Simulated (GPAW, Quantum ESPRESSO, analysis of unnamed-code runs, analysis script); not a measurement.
# Te_N in AlN (P6_3mc): levels and formation energies (Quantum ESPRESSO)

Aim: transition levels and formation energies of Te_N in AlN (P6_3mc), from a cell of 72 host atoms with 1 N taken out and 1 Te put in.

Main program and level: Quantum ESPRESSO 7.5; Quantum ESPRESSO plane-wave DFT, PBEsol, GBRV 1.5 PBEsol potentials.

### 1. Starting point

The cell holds 72 atoms: 36 Al, 35 N and 1 Te. Its edges and angles: a = 9.345 Å, b = 9.345 Å, c = 9.978 Å, α = 90.0°, β = 90.0°, γ = 120.0°. It derives from AlN (space group P6_3mc). Nearest the centre at fractional (0.556, 0.444, 0.440): Te35 at 0.00 Å, Al58 at 1.89 Å, Al26 at 1.89 Å, Al34 at 1.89 Å, Al33 at 1.90 Å, N60 at 3.08 Å, N64 at 3.08 Å, N28 at 3.08 Å.

As a file:

```xyz
72
Lattice="9.3450 0.0000 0.0000 -4.6725 8.0930 0.0000 0.0000 0.0000 9.9778" Properties=species:S:1:pos:R:3 pbc="T T T"
Al    1.5575    0.8992    2.4901
Al    0.0000    1.7984    4.9845
N     1.5575    0.8992    4.3946
N     0.0000    1.7984    1.9002
Al    1.5575    0.8992    7.4790
Al    0.0000    1.7984    9.9734
N     1.5575    0.8992    9.3835
N     0.0000    1.7984    6.8891
Al    0.0000    3.5969    2.4901
Al   -1.5575    4.4961    4.9845
N     0.0000    3.5969    4.3946
N    -1.5575    4.4961    1.9002
Al    0.0000    3.5969    7.4790
Al   -1.5575    4.4961    9.9734
N     0.0000    3.5969    9.3835
N    -1.5575    4.4961    6.8891
Al   -1.5575    6.2945    2.4901
Al   -3.1150    7.1938    4.9845
N    -1.5575    6.2945    4.3946
N    -3.1150    7.1938    1.9002
Al   -1.5575    6.2945    7.4790
Al   -3.1150    7.1938    9.9734
N    -1.5575    6.2945    9.3835
N    -3.1150    7.1938    6.8891
Al    4.6725    0.8992    2.4901
Al    3.1150    1.7984    4.9845
N     4.6725    0.8992    4.3946
N     3.1150    1.7984    1.9002
Al    4.6725    0.8992    7.4790
Al    3.1150    1.7984    9.9734
N     4.6725    0.8992    9.3835
N     3.1150    1.7984    6.8891
Al    3.1150    3.5969    2.4901
Al    1.5575    4.4961    4.9845
Te    3.1150    3.5969    4.3946
N     1.5575    4.4961    1.9002
Al    3.1150    3.5969    7.4790
Al    1.5575    4.4961    9.9734
N     3.1150    3.5969    9.3835
N     1.5575    4.4961    6.8891
Al    1.5575    6.2945    2.4901
Al    0.0000    7.1938    4.9845
N     1.5575    6.2945    4.3946
N     0.0000    7.1938    1.9002
Al    1.5575    6.2945    7.4790
Al    0.0000    7.1938    9.9734
N     1.5575    6.2945    9.3835
N     0.0000    7.1938    6.8891
Al    7.7875    0.8992    2.4901
Al    6.2300    1.7984    4.9845
N     7.7875    0.8992    4.3946
N     6.2300    1.7984    1.9002
Al    7.7875    0.8992    7.4790
Al    6.2300    1.7984    9.9734
N     7.7875    0.8992    9.3835
N     6.2300    1.7984    6.8891
Al    6.2300    3.5969    2.4901
Al    4.6725    4.4961    4.9845
N     6.2300    3.5969    4.3946
N     4.6725    4.4961    1.9002
Al    6.2300    3.5969    7.4790
Al    4.6725    4.4961    9.9734
N     6.2300    3.5969    9.3835
N     4.6725    4.4961    6.8891
Al    4.6725    6.2945    2.4901
Al    3.1150    7.1938    4.9845
N     4.6725    6.2945    4.3946
N     3.1150    7.1938    1.9002
Al    4.6725    6.2945    7.4790
Al    3.1150    7.1938    9.9734
N     4.6725    6.2945    9.3835
N     3.1150    7.1938    6.8891
```

The host's dielectric constants go in as inputs: (4.51, 4.51, 4.73) along x, y and z for the electrons alone, (8.19, 8.19, 9.69) along x, y and z with the ions, from a response run on this crystal (DFPT, PBEsol, ph.x of Quantum ESPRESSO) at that run's own cell.

The cell's shortest repeat is 9.3 Å.

### 2. Quantum ESPRESSO: the charge states

Each charge needs its own total energy at its own relaxed structure. The first state starts from small random displacements of the atoms near the defect, and the others from the structure of a charge already relaxed. A uniform background keeps charged cells neutral.

Method: Quantum ESPRESSO plane-wave DFT, PBEsol, GBRV 1.5 PBEsol potentials. One state in full; the table below says how the others differ.

Input file pw.in:

```
&CONTROL
  calculation = 'relax'
  prefix = 'pwscf'
  outdir = './tmp'
  pseudo_dir = './pseudo'
  tprnfor = .true.
  disk_io = 'low'
  nstep = 70
  forc_conv_thr = 0.00097
  etot_conv_thr = 0.0001
/
&SYSTEM
  ibrav = 0
  nat = 72
  ntyp = 3
  ecutwfc = 40
  ecutrho = 324
  nbnd = 148
  occupations = 'fixed'
  tot_charge = 1
  nosym = .true.
/
&ELECTRONS
  conv_thr = 7d-08
  electron_maxstep = 100
  mixing_beta = 0.5
/
&IONS
  ion_dynamics = 'bfgs'
/
ATOMIC_SPECIES
Al    26.9815 al_pbesol_v1.uspp.F.UPF
N     14.0070 n_pbesol_v1.2.uspp.F.UPF
Te   127.6000 te_pbesol_v1.uspp.F.UPF
CELL_PARAMETERS angstrom
   9.3449669907   -0.0000000009    0.0000000000
  -4.6724836458    8.0929788935    0.0000000000
   0.0000000000    0.0000000000    9.9778323650
ATOMIC_POSITIONS crystal
Al     0.2222222234    0.1111111100    0.2495607639
Al     0.1111111100    0.2222222234    0.4995607639
N      0.2262237271    0.1168619725    0.4389421207
[... 22 atom lines left out ...]
Al     0.4461896362    0.2189859815    0.5024415047
N      0.5568472521    0.1163670039    0.4427568867
N      0.4438009744    0.2269031224    0.1887402694
[... 3 atom lines left out ...]
N      0.4442887789    0.2184280299    0.6868364053
Al     0.5582449808    0.4501321750    0.2476094088
Al     0.4451454480    0.5525642194    0.5034326880
Te     0.5603780486    0.4496347729    0.4386966211
[... 22 atom lines left out ...]
Al     0.7788942659    0.5535687925    0.4952468736
N      0.8880756143    0.4493230081    0.4408561301
N      0.7751935229    0.5494419571    0.1910106173
[... 3 atom lines left out ...]
N      0.7804192924    0.5525301342    0.6884513438
[... 7 atom lines left out ...]
N      0.7777777767    0.8888888900    0.6904392361
K_POINTS crystal
1
0.25 0.25 0.25 1.0
```

Input file pp_potential.in:

```
&INPUTPP
  prefix = 'pwscf'
  outdir = './tmp'
  filplot = 'potential.dat'
  plot_num = 11
/
&PLOT
  nfile = 1
  filepp(1) = 'potential.dat'
  iflag = 3
  output_format = 6
  fileout = 'potential.cube'
/
```

Run with:

```sh
$ OMP_NUM_THREADS=1 mpirun -n 8 pw.x -in pw.in > pw.out
$ OMP_NUM_THREADS=1 mpirun -n 8 pp.x -in pp_potential.in > pp_potential.out
```

Output:

```text
[shortened: banners, details of potentials and solvers, and blank lines are left out]
     bravais-lattice index     =            0
     lattice parameter (alat)  =      17.6594  a.u.
     unit-cell volume          =    5092.3587 (a.u.)^3
     number of atoms/cell      =           72
     number of atomic types    =            3
     number of electrons       =       288.00
     number of Kohn-Sham states=          148
     kinetic-energy cutoff     =      40.0000  Ry
     charge density cutoff     =     324.0000  Ry
     scf convergence threshold =      7.0E-08
     mixing beta               =       0.5000
     number of iterations used =            8  plain     mixing
     energy convergence thresh.=      1.0E-04
     force convergence thresh. =      9.7E-04
     Exchange-correlation= SLA  PW   PSX  PSC
                           (   1   4  10   8   0   0   0)
     nstep                     =           70
     crystal axes: (cart. coord. in units of alat)
               a(1) = (   1.000000  -0.000000   0.000000 )
               a(2) = (  -0.500000   0.866025   0.000000 )
               a(3) = (   0.000000   0.000000   1.067723 )
     PseudoPot. # 1 for Al read from file:
     al_pbesol_v1.uspp.F.UPF
     Pseudo is Ultrasoft + core correction, Zval =  3.0
[...]
PseudoPot. # 2 for N  read from file:
     n_pbesol_v1.2.uspp.F.UPF
     Pseudo is Ultrasoft + core correction, Zval =  5.0
     PseudoPot. # 3 for Te read from file:
     te_pbesol_v1.uspp.F.UPF
     Pseudo is Ultrasoft + core correction, Zval =  6.0
[...]
atomic species   valence    mass     pseudopotential
     Al                3.00    26.98150     Al( 1.00)
[...]
Total force =     0.002675     Total SCF correction =     0.000049
[...]
number of scf cycles    =  17
     number of bfgs steps    =  16
     energy             old  =    -977.5619136744 Ry
     energy             new  =    -977.5619395115 Ry
     CASE: energy            _new < energy            _old
     new trust radius        =       0.0024205271 bohr
[...]
ATOMIC_POSITIONS (crystal)
Al               0.2242706202        0.1117536659        0.2486352165
[...]
Self-consistent Calculation
     iteration #  1     ecut=    40.00 Ry     beta= 0.50
     total energy              =    -977.56194749 Ry
     estimated scf accuracy    <       0.00000337 Ry
     iteration #  2     ecut=    40.00 Ry     beta= 0.50
[...]
total energy              =    -977.56194814 Ry
     estimated scf accuracy    <          1.2E-09 Ry
     iteration #  6     ecut=    40.00 Ry     beta= 0.50
[...]
k = 0.2500 0.4330 0.2341 ( 21770 PWs)   bands (ev):
    -7.7115  -7.4247  -7.3512  -7.2087  -6.9416  -6.9070  -6.5626  -6.5138
[...]
highest occupied, lowest unoccupied level (ev):     7.7542   11.8696
!    total energy              =    -977.56194814 Ry
     estimated scf accuracy    <          1.2E-10 Ry
[...]
convergence has been achieved in   6 iterations
     Forces acting on atoms (cartesian axes, Ry/au):
     atom    1 type  1   force =    -0.00010313   -0.00013796   -0.00006892
[...]
Total force =     0.001701     Total SCF correction =     0.000021
[...]
bfgs converged in  18 scf cycles and  17 bfgs steps
[...]
End of BFGS Geometry Optimization
     Final energy             =    -977.5619481368 Ry
[...]
ATOMIC_POSITIONS (crystal)
Al               0.2242706202        0.1117536659        0.2486352165
[...]
JOB DONE.
```

It took 7.7 min on 8 MPI ranks of Arm Neoverse V1, shared host; peak memory 2.2 GiB; 61 min of CPU time.

The runs, on 8 MPI ranks of Arm Neoverse V1, shared host:

| charge | moment held (μB) | k-points | occupations | outcome | force calls | largest force component (eV/Å) | time |
| --- | --- | --- | --- | --- | --- | --- | --- |
| +1 | no spin | one point at (¼, ¼, ¼) | fixed | converged | 18 | 0.010 | 7.7 min |
| 0 | 1 | one point at (¼, ¼, ¼) | fixed | converged | 23 | 0.021 | 22 min |

### 3. Corrections and levels

A charged cell interacts with its periodic copies and the background. The energy of a point charge, screened by the host's static dielectric constant, removes the leading part. The potential at far atoms (Gaussian weight of 0.7 Å), less the host's and less the model's, gives a shift, which enters times the charge.

The host is the defect-free supercell at the same k-points; band edges come from the unit cell, dense mesh. Chemical potentials: Al (fcc), N (N2 molecule) and Te (trigonal tellurium), in the same program.

Quantum ESPRESSO, by state, in eV:

| charge | moment (μB) | energy over the host, electrons at the valence top | point-charge term | shift at far sites | its spread | correction |
| --- | --- | --- | --- | --- | --- | --- |
| +1 | 0 | -81.536 | 0.261 | 0.110 | 0.121 | 0.371 |
| 0 | 1 | -77.089 | 0.000 | 0.166 | 0.131 | 0.000 |

Potentials at atomic sites for charge +1, some of the atoms:

| atom | distance from the model charge, at the starting site (Å) | potential less the host's (eV) | point-charge model (eV) |
| --- | --- | --- | --- |
| Al26 | 2.314 | 0.225 | -0.210 |
| N27 | 3.161 | 0.043 | -0.045 |
| N43 | 3.171 | 0.042 | -0.044 |
| N28 | 3.235 | 0.272 | -0.047 |
| Al50 | 3.646 | 0.329 | 0.006 |
| Al66 | 3.651 | 0.325 | 0.007 |
| N72 | 4.379 | 0.195 | 0.064 |
| Al45 | 4.444 | 0.120 | 0.068 |
| Al10 | 4.793 | 0.042 | 0.047 |
| N12 | 5.362 | 0.351 | 0.086 |
| N24 | 5.367 | 0.148 | 0.086 |
| Al70 | 5.667 | 0.336 | 0.111 |
| N7 | 5.903 | 0.067 | 0.105 |
| Al21 | 6.221 | 0.283 | 0.110 |
| N23 | 7.339 | 0.322 | 0.130 |

Levels between the charges obtained, the lowest state of each, in eV from the valence top:

| level | corrected | uncorrected |
| --- | --- | --- |
| (+1/0) | 4.076 | 4.447 |

Limit set by the element alone; other compounds of these elements are not counted. Chemical potentials from the elements' reference states: Al 0.00 eV, N -2.98 eV, Te 0.00 eV. Formation energy by charge state (Al-rich; gap 4.08 eV):

| charge | at valence top (eV) | at conduction bottom (eV) | correction included (eV) |
| --- | --- | --- | --- |
| +1 | 2.22 | 6.29 | 0.37 |
| 0 | 6.29 | 6.29 | 0.00 |

```
Fermi level (eV)  lowest formation energy (eV)
            0.00                          2.22
            0.37                          2.59
            0.74                          2.96
            1.11                          3.33
            1.48                          3.70
            1.85                          4.07
            2.22                          4.44
            2.59                          4.81
            2.96                          5.18
            3.33                          5.55
            3.71                          5.92
            4.08                          6.29
```

Limit set by the element alone; other compounds of these elements are not counted. Chemical potentials from the elements' reference states: N 0.00 eV, Al -2.98 eV, Te 0.00 eV. Formation energy by charge state (N-rich; gap 4.08 eV):

| charge | at valence top (eV) | at conduction bottom (eV) | correction included (eV) |
| --- | --- | --- | --- |
| +1 | 5.20 | 9.27 | 0.37 |
| 0 | 9.28 | 9.28 | 0.00 |

```csv
Fermi level (eV),lowest formation energy (eV)
0.00,5.20
0.37,5.57
0.74,5.94
1.11,6.31
1.48,6.68
1.85,7.05
2.22,7.42
2.59,7.79
2.96,8.16
3.33,8.53
3.71,8.90
4.08,9.27
```

### 4. What came out

```yaml
gap_of_the_host: 4.08 eV
formation_energy_at_charge_plus_1_fermi_level_at_the_valence_top_the_exchanged_atoms_from_their_elements: 5.20 eV
```

With Quantum ESPRESSO, Te_N has no stable level inside the gap between charges 0 and +1, with (+1/0) at 4.08 (just past the conduction bottom) eV from the valence top, in a gap of 4.08 eV (charges 0 to +1 were run). The largest correction, 0.371 eV at charge +1, is 0.261 eV from the point charge and 0.110 eV from the shift. Of the steps between neighbouring charges, (+1/0) (4.08 eV) lies outside the gap. Where such a step puts a carrier into a host band, it costs more at these k-points than at the band edge (no band-filling term is applied), and its value means little; where the carrier stays bound, the too small gap or a large relaxation puts the step outside. (+1/0) lies within 0.15 eV of a band edge, inside the error of the method. At this k-point the host supercell misses the unit cell's energy on a dense mesh by 0.016 eV an atom, so the levels may move on a mesh. At charge +1, the highest that was run, a filled one-electron level stands about 0.6 eV above the valence top, so further levels may lie in the gap at charges that weren't run. The potential shift scatters over the far sites; times the charge that is up to 0.12 eV, a measure of how far the corrections hold. The foreign element is taken from its own standard phase; compounds that it forms with the host's elements would lower its chemical potential, for oxides and fluorides by several eV, and raise these energies as much. The elemental reference is the N2 molecule, taken at 0 K, with no correction of the binding and no zero-point energy. Limits: one k-point off the zone centre stands for the whole zone; PBEsol makes the gap too small and tends to spread out bound carriers; spin–orbit coupling, which can matter with heavy atoms, is left out.

[Logs are printed without paths, hosts, clocks, repeated set-up lines and the standing remarks that a program may print on its own settings, such as how far it seeks lower states.]

[Hosts, paths, dates, database ids (printed as entryN), source tags and the programs' standing remarks are cut or masked in the printed files.]

[Where a table of states has a column of steps, it counts the stored structures, which are thinned; the runs took as many ionic steps or more.]

[For some hosts the program warned that the k-mesh of the response run may be too coarse for force constants and the static dielectric constant; such warnings are not shown here.]
